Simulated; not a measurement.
# SnO2 (Cassiterite, P4_2/mnm): mode 6 Eu against carriers, fitted and tested on a withheld row

System: SnO2 (Cassiterite, P4_2/mnm), 4 O and 2 Sn in the cell. Cell as run: a = 4.720, b = 4.720, c = 3.189 Å, angles 90.0, 90.0, 90.0°, 6 atoms. From the study “SnO2 (Cassiterite, P4_2/mnm): zone-centre modes against carrier density”.

Method: DFT LDA, scalar-relativistic, plane waves, PAW; PAW set soft_1. Settings shared by all rows: cutoff 420 eV. At 2 and 10 × 10²⁰ cm⁻³ the coarser mesh moves the optical modes by up to 0.03 cm⁻¹, a measure of the error left by the mesh there. The response is adiabatic: the carriers follow the ions at once. Where they cannot, as for a zone-centre mode faster than their scattering, measured shifts differ, and line shapes are not given here. The background stands for dopants without their size, scattering or local bonds, and the cell is that of the neutral crystal, although carriers also change the volume at rest, which would shift the modes as well. In a polar crystal the carriers also screen the field of the longitudinal modes, often the largest effect; only modes without that field are treated here.

Electrons count positive and holes negative; without the LO-TO term; modes are tracked from the neutral crystal by their patterns, and those within 0.3 cm⁻¹ of each other stand once; the 10 lowest of 11 levels; the cell of the neutral crystal is kept and the atoms are relaxed where symmetry leaves them free; all runs use 18×18×25 k points and Fermi-Dirac smearing of 0.03 eV.

Results; the value marked ? is withheld:

```
carriers (10²⁰ cm⁻³)  mode 6 Eu (cm⁻¹)
                   0            224.10
                   1            224.10
                   2                 ?
                   4            224.03
                   6            223.97
                  10            223.78
                  15            223.43
```

Fit the rows given and predict the mode 6 Eu at carriers = 2 10²⁰ cm⁻³.

**Law.** No simple law fixes the shift; it is smooth in the density once the band edge is well sampled, so an empirical parabola is fitted to the doped rows. In symbols, ω = c0 + c1 x + c2 x², x in 10²⁰ cm⁻³, with mode 6 Eu in cm⁻¹.

**Fit.** Least squares on 5 rows gives c0 = 224.109, c1 = -0.0089362 and c2 = -0.0024195.

```
carriers (10²⁰ cm⁻³)  computed      fit  computed − fit
                   1    224.10  224.098           0.002
                   4    224.03  224.035          -0.005
                   6    223.97  223.968           0.002
                  10    223.78  223.778           0.002
                  15    223.43  223.431          -0.001
```

At x = 4 the slope c1 + 2 c2 x is -0.0283 cm⁻¹ for each 10²⁰ cm⁻³.

**Prediction.** At carriers = 2 10²⁰ cm⁻³ the law predicts 224.081 cm⁻¹. The computed value is 224.08 cm⁻¹, within one unit of its last digit of the prediction. The row lies between fitted rows, so this is an interpolation. The miss is of the size of the rounding of the printed values.

Measured cost of this study's runs, whether or not they are used above (LDA, SnO2, 6 atoms, cutoff 420 eV), all on 8 threads of Arm Neoverse N1, shared host:

| run | charge | k-mesh | runs | wall time |
| --- | --- | --- | --- | --- |
| cell relaxation | 0 | 6×6×8 to 8×8×8 | 2 | 5.5 to 11 s each |
| relaxation of atoms | -0.106569 to 0 | 18×18×25 | 7 | 36 to 71 s each |
| DFPT phonons | -0.106569 to 0 | 14×14×20 to 18×18×25 | 9 | 4.8 to 17 min each |

[Logs are printed without paths, hosts, clocks, repeated set-up lines and the standing remarks that a program may print on its own settings, such as how far it seeks lower states.]

[Hosts, paths, dates, database ids (printed as entryN), source tags and the programs' standing remarks are cut or masked in the printed files.]
